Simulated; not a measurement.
**The (211) face of fcc Ca (16-atom slab): surface electronic structure**

How far below the vacuum do the levels of the (211) face of fcc Ca (16-atom slab) lie, and where along the normal do they sit?

Calculated with an electronic-structure code; DFT, PBEsol, plane-wave PAW, default files, scalar-relativistic.

This is a report of a sequence of runs, with most program output left out.

## Step 1: The starting structure

It takes space group Fm-3m (No. 225, cubic). Conventional cell: a = 5.588 Å, b = 5.588 Å, c = 5.588 Å, α = 90.00°, β = 90.00°, γ = 90.00°. Nearest to Ca lie 12 Ca at 3.95 Å.

Coordinates:

```cif
data_structure
_symmetry_space_group_name_H-M 'P 1'
_symmetry_Int_Tables_number 1
_cell_length_a 3.9516
_cell_length_b 3.9516
_cell_length_c 3.9516
_cell_angle_alpha 60.000
_cell_angle_beta 60.000
_cell_angle_gamma 60.000
_cell_volume 43.63
loop_
_atom_site_label
_atom_site_type_symbol
_atom_site_fract_x
_atom_site_fract_y
_atom_site_fract_z
_atom_site_occupancy
Ca1 Ca 0.00000 0.00000 0.00000 1
```

## Step 2: The crystal that the slab is cut from

The crystal itself, as given and without relaxation, is the reference for what the surface changes.

Input file input.yaml:

```yaml
crystal:
  lattice:
    - [0.0, 2.7942, 2.7942]
    - [2.7942, 0.0, 2.7942]
    - [2.7942, 2.7942, 0.0]
  atoms:
    - { symbol: Ca, position: [0.0, 0.0, 0.0] }
kpoints:
  mp_grid: { grid: [8, 8, 8] }
scf:
  occupations: { method: fermi_dirac, width: 0.05 }
  n_extra_bands: 4
hamiltonian:
  xc: pbesol
  pseudopotentials: { kind: paw }
output:
  forces: true
  stress: true
```

On the command line:

```sh
$ dft run input.yaml --threads 4 --pin off --max-ram 12288MiB --backend cpu --events-out ev --progress --plain --runs-dir out
```

Wall time 1.7 s (4 threads of Arm Neoverse V1, shared host); peak memory 0.27 GiB.

Numbers from this step:

- free energy: -1793.7263 eV
- energy at zero smearing: -1793.7203 eV
- smearing term TS: 0.01201 eV
- Fermi energy: 4.604 eV
- symmetry operations: 48
- pressure: -1.169 GPa

The run ends at a pressure of -1.17 GPa.

## Step 3: Relaxing the atoms

System of this step: Ca. The cell holds 16 atoms: 16 Ca. Cell: a = 3.952 Å, b = 12.496 Å, c = 33.111 Å, α = 90.0°, β = 90.0°, γ = 129.2°. It derives from Ca. How the cell was made: stoichiometric; both faces alike. Regions: L1, 1 atom (1 Ca); L2, 1 atom (1 Ca); L3, 1 atom (1 Ca); mid, 4 atoms (4 Ca); rest, 9 atoms (9 Ca). Vacuum lies along c.

The cut or typed positions aren't at rest, and spectra shift with geometry, so the relaxation comes first. 6 atoms are held to stand for the bulk.

Input file input.yaml:

```yaml
crystal:
  lattice:
    - [3.951595536, 0.0, 0.0]
    - [-7.903191072, 9.679392733, 0.0]
    - [0.0, 0.0, 33.1109105982]
  atoms:
    - { symbol: Ca, position: [0.041666667, 0.020833333, 0.758387799] }
    - { symbol: Ca, position: [0.875, 0.6875, 0.723936092] }
    - { symbol: Ca, position: [0.708333333, 0.354166667, 0.689484386] }
    - { symbol: Ca, position: [0.541666667, 0.020833333, 0.655032679] }
    - { symbol: Ca, position: [0.375, 0.6875, 0.620580973] }
    - { symbol: Ca, position: [0.208333333, 0.354166667, 0.586129266] }
    - { symbol: Ca, position: [0.041666667, 0.020833333, 0.55167756] }
    - { symbol: Ca, position: [0.875, 0.6875, 0.517225853] }
    - { symbol: Ca, position: [0.708333333, 0.354166667, 0.482774147] }
    - { symbol: Ca, position: [0.541666667, 0.020833333, 0.44832244] }
    - { symbol: Ca, position: [0.375, 0.6875, 0.413870734] }
    - { symbol: Ca, position: [0.208333333, 0.354166667, 0.379419027] }
    - { symbol: Ca, position: [0.041666667, 0.020833333, 0.344967321] }
    - { symbol: Ca, position: [0.875, 0.6875, 0.310515614] }
    - { symbol: Ca, position: [0.708333333, 0.354166667, 0.276063908] }
    - { symbol: Ca, position: [0.541666667, 0.020833333, 0.241612201] }
kpoints:
  mp_grid: { grid: [10, 10, 1] }
scf:
  occupations: { method: fermi_dirac, width: 0.05 }
  n_extra_bands: 13
hamiltonian:
  xc: pbesol
  pseudopotentials: { kind: paw }
output:
  forces: true
  write_potential: true
  volumetric_format: []
relax:
  f_tol: 0.03
  max_steps: 45
  constraints: [{ sites: [5, 6, 7, 8, 9, 10] }]
```

Elapsed: 6.1 min, on 4 threads; peak memory 4.3 GiB.

Step by step:

```
step  energy less that of the first step (eV)  largest force component (eV/Å)
   1                                   0.0000                          0.2634
   2                                  -0.0958                          0.1684
   3                                  -0.1378                          0.0613
   4                                  -0.1453                          0.0193
```

The run keeps the 4 symmetry operations that it works with, so distortions that break them were not tested.

The atoms that moved most (Å):

```
atom     dx      dy      dz  length
Ca16  0.000   0.046   0.424   0.427
 Ca1  0.000  -0.046  -0.424   0.427
Ca15  0.000  -0.013   0.302   0.302
 Ca2  0.000   0.013  -0.302   0.302
 Ca3  0.000  -0.036  -0.169   0.173
Ca14  0.000   0.036   0.169   0.173
Ca13  0.000   0.031   0.149   0.152
 Ca4  0.000  -0.031  -0.149   0.152
```

Numbers from this step:

```yaml
free_energy: -28697.0512 eV
energy_at_zero_smearing: -28696.9610 eV
smearing_term_ts: 0.1804 eV
fermi_energy: 1.393 eV
symmetry_operations: 4
work_function_upper_face: 2.780 eV
work_function_lower_face: 2.780 eV
```

The relaxation ends 9.1 meV an atom lower, with a largest force component of 0.019 eV/Å on the free atoms.

## Step 4: Layer-resolved bands, DOS and potential

This is the main run. States are solved along the surface zone's path and weighed by where they lie along the normal, since photoemission sees the top layers.

Input file input.yaml:

```yaml
crystal:
  lattice:
    - [3.951595536, 0.0, 0.0]
    - [-7.903191072, 9.679392733, 0.0]
    - [0.0, 0.0, 33.1109105982]
  atoms:
    - { symbol: Ca, position: [0.0320710908, 0.0160355454, 0.7455776909] }
    - { symbol: Ca, position: [0.877728022, 0.688864011, 0.7148115368] }
    - { symbol: Ca, position: [0.7008678723, 0.3504339361, 0.6843798807] }
    - { symbol: Ca, position: [0.5352686428, 0.0176343214, 0.650543486] }
    - { symbol: Ca, position: [0.370721959, 0.6853609795, 0.6177903067] }
    - { symbol: Ca, position: [0.2083333337, 0.3541666668, 0.586129266] }
    - { symbol: Ca, position: [0.0416666667, 0.0208333333, 0.55167756] }
    - { symbol: Ca, position: [0.8749999997, 0.6874999998, 0.517225853] }
    - { symbol: Ca, position: [0.7083333337, 0.3541666668, 0.482774147] }
    - { symbol: Ca, position: [0.5416666667, 0.0208333333, 0.44832244] }
    - { symbol: Ca, position: [0.3749999997, 0.6874999998, 0.413870734] }
    - { symbol: Ca, position: [0.2126113743, 0.3563056871, 0.3822096933] }
    - { symbol: Ca, position: [0.0480646905, 0.0240323453, 0.349456514] }
    - { symbol: Ca, position: [0.8824654611, 0.6912327305, 0.3156201193] }
    - { symbol: Ca, position: [0.7056053114, 0.3528026557, 0.2851884632] }
    - { symbol: Ca, position: [0.5512622425, 0.0256311212, 0.2544223091] }
kpoints:
  mp_grid: { grid: [12, 12, 1] }
scf:
  occupations: { method: fermi_dirac, width: 0.05 }
  n_extra_bands: 37
hamiltonian:
  xc: pbesol
  pseudopotentials: { kind: paw }
output:
  forces: true
  write_potential: true
  volumetric_format: []
  efg: { contact_densities: true }
  dos:
    projected: true
    de: 0.05
    e_range: [-30, 12]
    method: { smearing: { sigma: 0.15, scheme: gaussian } }
  eigenstates:
    kpoints:
      - [0.5, 0.0, 0.0]
      - [0.45, 0.0, 0.0]
      - [0.4, 0.0, 0.0]
      - [0.35, 0.0, 0.0]
      - [0.3, 0.0, 0.0]
      - [0.25, 0.0, 0.0]
      # [... 27 more points ...]
      - [0.375, -0.375, 0.0]
      - [0.4375, -0.4375, 0.0]
    e_range: [-8.0, 4.0]
    unfold:
      supercell_matrix: [[1, 0, 0], [0, 1, 0], [0, 0, 1]]
      layers:
        axis: 3
        edges: [0.133616, 0.332538, 0.421883, 0.578117, 0.667461, 0.866383]
```

Elapsed: 6.3 min, on 4 threads; peak memory 6.5 GiB; 25 min of CPU time.

This step gave:

| Item | Value |
| --- | --- |
| free energy | -28697.0507 eV |
| energy at zero smearing | -28696.9618 eV |
| smearing term TS | 0.1778 eV |
| Fermi energy | 1.390 eV |
| zero of energy | Fermi level |
| share of occupied states in no projected shell | 0.0622 of the occupied states in the window |
| DOS at the Fermi level | 21.53 states/eV/cell |
| work function, upper face | 2.782 eV |
| work function, lower face | 2.782 eV |

A(k,E), total over k along the path and E. Zero: Fermi level.

Ten even steps from '_' (0.0 eV⁻¹) to '@' (24.5 eV⁻¹), each cell a mean:
```
++++++==++**++++======++--==++==++++******++====++**++====--
++++++**********++**++++++++++######**********++**####**==++
%%%%@@##****++****++==++@@@@@@@@@@%%**++++++++******##%%@@@@
******##**++====--======####**++++++++========--====****####
++++++====--::....::--====++++==--::--==--::......::::++++==
**==--::::::..........::::--==--::::::::........::::::::--::
::--......::::::::::::::++--::--::::....::::::::::::::..::++
::..........::::::::....::::::::::........::::::::::....::::
__............::::::..____....__............::::::........__
____..::........::......____....__............::::......____
______..::::....__......________..............____....______
__________..______......____________..::....________________
____________....__......__________________....__..__________
____________________________________________________________
____________________________________________________________
____________________________________________________________
____________________________________________________________
____________________________________________________________
____________________________________________________________
____________________________________________________________
____________________________________________________________
____________________________________________________________
```
Columns: k along the path (Å⁻¹) from 0 to 3.47 (not evenly spaced); rows upwards: E (eV) from -7.7 to 1.82.

A(k,E), top over k along the path and E. Zero: Fermi level.

Ten even steps from '0' (0.00 eV⁻¹) to '9' (4.97 eV⁻¹), each cell a mean:
```
666667655555556776776655566665
456777777766555678777777788655
999877666656999998766666678899
776776555555877656665555556778
555433221234445443333221122454
443212111112333322221111222233
221111222222432222111222222124
211111222211121111111222221121
011111122111001111111122211110
000111111111000111111111111100
000011100111000011111110011000
000001111111000000011111100000
000000000110000000000000000000
000000000000000000000000000000
000000000000000000000000000000
000000000000000000000000000000
000000000000000000000000000000
000000000000000000000000000000
000000000000000000000000000000
000000000000000000000000000000
000000000000000000000000000000
000000000000000000000000000000
```
Columns: k along the path (Å⁻¹) from 0 to 3.47 (not evenly spaced); rows upwards: E (eV) from -7.7 to 1.82.

A(k,E), middle over k along the path and E. Zero: Fermi level.

Ten even steps from '_' (0.01 eV⁻¹) to '@' (7.11 eV⁻¹), each cell a mean:
```
++==----==++++==========::--------==++++++======++**==----::
++++++******++++==++====++++++##%%##**++++++++==++**##++====
##%%@@##**++==++**==--==@@@@@@@@@@##**======++******##%%@@@@
****++**====--::::------****++++======----==::::::--==******
++==++====--::......--====++==----::--==--::......::::==++==
**==--::::::............::--==--::::::::..........::::::--::
::--........::::::::::::++--::::::::....::::::::::::::..::==
::..........::::::::....--::::::::....__..::::::::::....::--
__............::::....____..................::..::........__
____............::....______..__..............::::..::..____
______..::::............______....__..........____..________
__________..__..........__________....::........____..______
____________..______....________________....______..________
________________..____________________________..____________
____________________________________________________________
____________________________________________________________
____________________________________________________________
____________________________________________________________
____________________________________________________________
____________________________________________________________
____________________________________________________________
____________________________________________________________
```
Columns: k along the path (Å⁻¹) from 0 to 3.47 (not evenly spaced); rows upwards: E (eV) from -7.7 to 1.82.

Peaks of A(k,E) at the labelled points: for each region the eleven nearest the zero at most, each over 6 % of that point's highest, and the highest may be left out; weight and spread sum the levels within three half widths or 0.3 eV, so near peaks share levels. Peaks of the spectral function, the first 40 of 160 rows:

```
point  weight on  E (eV)  A (1/eV)  weight near the peak  rms spread of levels (eV)
(½,0)      total    -1.5     9.767                     4                      0.093
(½,0)      total   -1.32        10                     4                      0.093
(½,0)      total   -0.94      9.67                     2                          0
(½,0)      total   -0.46     25.07                    10                      0.086
(½,0)      total    0.06     15.91                     6                      0.114
(½,0)      total    0.38     17.05                    12                      0.185
(½,0)      total    0.58     25.65                    12                      0.153
(½,0)      total    0.84     22.66                    12                      0.157
(½,0)      total    1.22     13.13                     6                      0.157
(½,0)      total     1.4     13.83                     8                      0.153
(½,0)      total     1.6     20.94                     8                      0.108
(½,0)        top   -1.32     1.844                 0.559                      0.084
(½,0)        top   -0.94     2.194                 0.478                          0
(½,0)        top   -0.46     3.763                 1.643                      0.095
(½,0)        top   -0.34       3.6                 1.643                      0.095
(½,0)        top    0.06     3.251                 1.337                      0.117
(½,0)        top    0.28     3.657                 2.328                      0.202
(½,0)        top    0.38     3.589                 2.703                      0.186
(½,0)        top    0.58     5.923                 3.046                      0.156
(½,0)        top    0.82     5.751                 2.729                      0.143
(½,0)        top    1.22     2.328                 1.065                      0.159
(½,0)        top     1.4     2.852                 1.466                      0.146
(½,0)     middle    -1.5     3.706                 1.083                      0.074
(½,0)     middle   -0.94      3.28                 0.713                          0
(½,0)     middle   -0.46     7.445                 2.879                       0.08
(½,0)     middle    0.02     4.382                 1.591                      0.112
(½,0)     middle    0.56     6.918                 3.259                      0.167
(½,0)     middle     0.9     6.482                 2.379                      0.098
(½,0)     middle    1.22     3.839                 1.746                      0.156
(½,0)     middle     1.4     3.857                  2.32                      0.154
(½,0)     middle     1.6     6.004                  2.35                      0.108
    Γ      total    -1.5     8.881                     2                      0.011
    Γ      total    -1.2     5.752                     3                      0.208
    Γ      total   -0.98     6.825                     3                       0.13
    Γ      total    -0.9     6.803                     4                      0.194
    Γ      total   -0.64     6.946                     3                      0.135
    Γ      total    0.08     8.435                     2                      0.031
    Γ      total    0.42     12.58                     6                       0.11
    Γ      total    0.58     15.43                    10                      0.161
    Γ      total     0.8     19.63                    11                      0.171
```

The DOS has structure finer than the step of the table below, so its rows give means over 1 eV, whole bins alone (the curve runs from -25.6 to 1.77 eV). Peaks (eV: height): total -22.9: 179, 0.7: 42.4; Ca 3d* 0.7: 41.5; Ca 4s -0.9: 10.1; Ca 4p -1.9: 0.0659; Ca 3p -22.9: 179.

* holds the states left over by the projection beside any projected weight of its own. The DOS by E, zero at the Fermi level; means over each step; values in states/eV/cell:

```
E (eV)  total   Ca 3d*   Ca 4s    Ca 4p  Ca 3p
   -25      0        0       0        0      0
   -24   9.96        0  0.0138        0   9.94
   -23   85.9        0   0.148        0   85.7
   -22  0.159        0  2.0e-4        0  0.159
   -21      0        0       0        0      0
   -20      0        0       0        0      0
   -19      0        0       0        0      0
   -18      0        0       0        0      0
   -17      0        0       0        0      0
   -16      0        0       0        0      0
   -15      0        0       0        0      0
   -14      0        0       0        0      0
   -13      0        0       0        0      0
   -12      0        0       0        0      0
   -11      0        0       0        0      0
   -10      0        0       0        0      0
    -9      0        0       0        0      0
    -8      0        0       0        0      0
    -7      0        0       0        0      0
    -6      0        0       0        0      0
    -5      0        0       0        0      0
    -4  0.871  0.00400   0.864  0.00342      0
    -3   4.14   0.0600    4.05   0.0347      0
    -2   7.18    0.400    6.72   0.0605      0
    -1   11.8     2.51    9.21   0.0451      0
     0   21.3     17.0    4.28  0.00985      0
     1   35.5     34.8   0.742  0.00401      0
```

Simulated valence spectra by photon energy, shown to 13 eV, since a deeper line would dwarf them at some energies; the 100 % can be that line's tail at the edge; this run's widths, added to any smearing of the DOS itself: Gaussian 0.6 eV, Lorentzian 0.05 eV plus 0.03 an eV of depth. Intensity against binding energy, zero at the Fermi level; values in % of the maximum within 13 eV:

```
binding energy (eV)  21.2 eV  40.8 eV  100 eV  1486.7 eV  9251.7 eV
               -1.0    0.745    0.803    1.02       2.23       1.13
               -0.5     8.03     8.06    8.15       5.47       3.53
                0.0     78.3     78.1    77.3       42.5       33.4
                0.5     81.3     81.7    83.8       91.4       85.6
                1.0     37.9     38.9    43.3       98.6       99.6
                1.5     17.4     18.4    23.0       85.4       88.2
                2.0     8.31     9.21    13.3       69.7       72.4
                2.5     4.43     5.16    8.55       56.1       58.3
                3.0     2.49     3.04    5.66       42.4       43.8
                3.5     1.33     1.66    3.41       27.4       27.6
                4.0    0.490    0.650    1.46       11.1       10.1
                4.5    0.154    0.260   0.690       3.97       2.30
                5.0   0.0918    0.196   0.588       3.08       1.24
                5.5   0.0680    0.175   0.575       2.98       1.01
                6.0   0.0534    0.165   0.582       3.01      0.918
                6.5   0.0434    0.161   0.598       3.11      0.881
                7.0   0.0361    0.161   0.622       3.25      0.872
                7.5   0.0305    0.163   0.652       3.41      0.883
                8.0   0.0262    0.167   0.687       3.61      0.908
                8.5   0.0228    0.173   0.728       3.84      0.944
                9.0   0.0200    0.181   0.775       4.09      0.990
                9.5   0.0177    0.190   0.828       4.38       1.05
               10.0   0.0158    0.202   0.888       4.71       1.11
               10.5   0.0141    0.215   0.956       5.08       1.19
               11.0   0.0128    0.230    1.03       5.50       1.28
               11.5        -    0.248    1.12       5.98       1.38
               12.0        -    0.269    1.22       6.52       1.50
               12.5        -    0.293    1.34       7.15       1.64
```

Maxima picked by a test of local sharpness, so broad peaks and shoulders can be missing; peaks within 0.45 eV of a curve's cut are left out. Valence peaks, by row:

```
photon energy (eV)  binding energy (eV)  height (% of the maximum within 13 eV)  main shell  its share (%)
              21.2                 0.25                                     100      Ca 3d*          97.95
              40.8                23.15                                   144.3       Ca 3p          99.97
              40.8                 0.25                                     100      Ca 3d*          97.14
               100                 23.1                                   681.8       Ca 3p          99.99
               100                 0.25                                     100      Ca 3d*          93.49
              1487                23.05                                    3758       Ca 3p          99.97
              1487                 0.85                                     100       Ca 4s          92.21
              9252                   23                                   848.1       Ca 3p          99.88
              9252                  0.9                                     100       Ca 4s          99.43
```

(Continued in part 2 of 2.)

[Logs are printed without paths, hosts, clocks, repeated set-up lines and the standing remarks that a program may print on its own settings, such as how far it seeks lower states.]

[Hosts, paths, dates, database ids (printed as entryN), source tags and the programs' standing remarks are cut or masked in the printed files.]

[Maps of the electrostatic potential energy from the program leave out the sawtooth potential of an applied field or a dipole correction, so their vacuum need not be flat; work functions include it.]
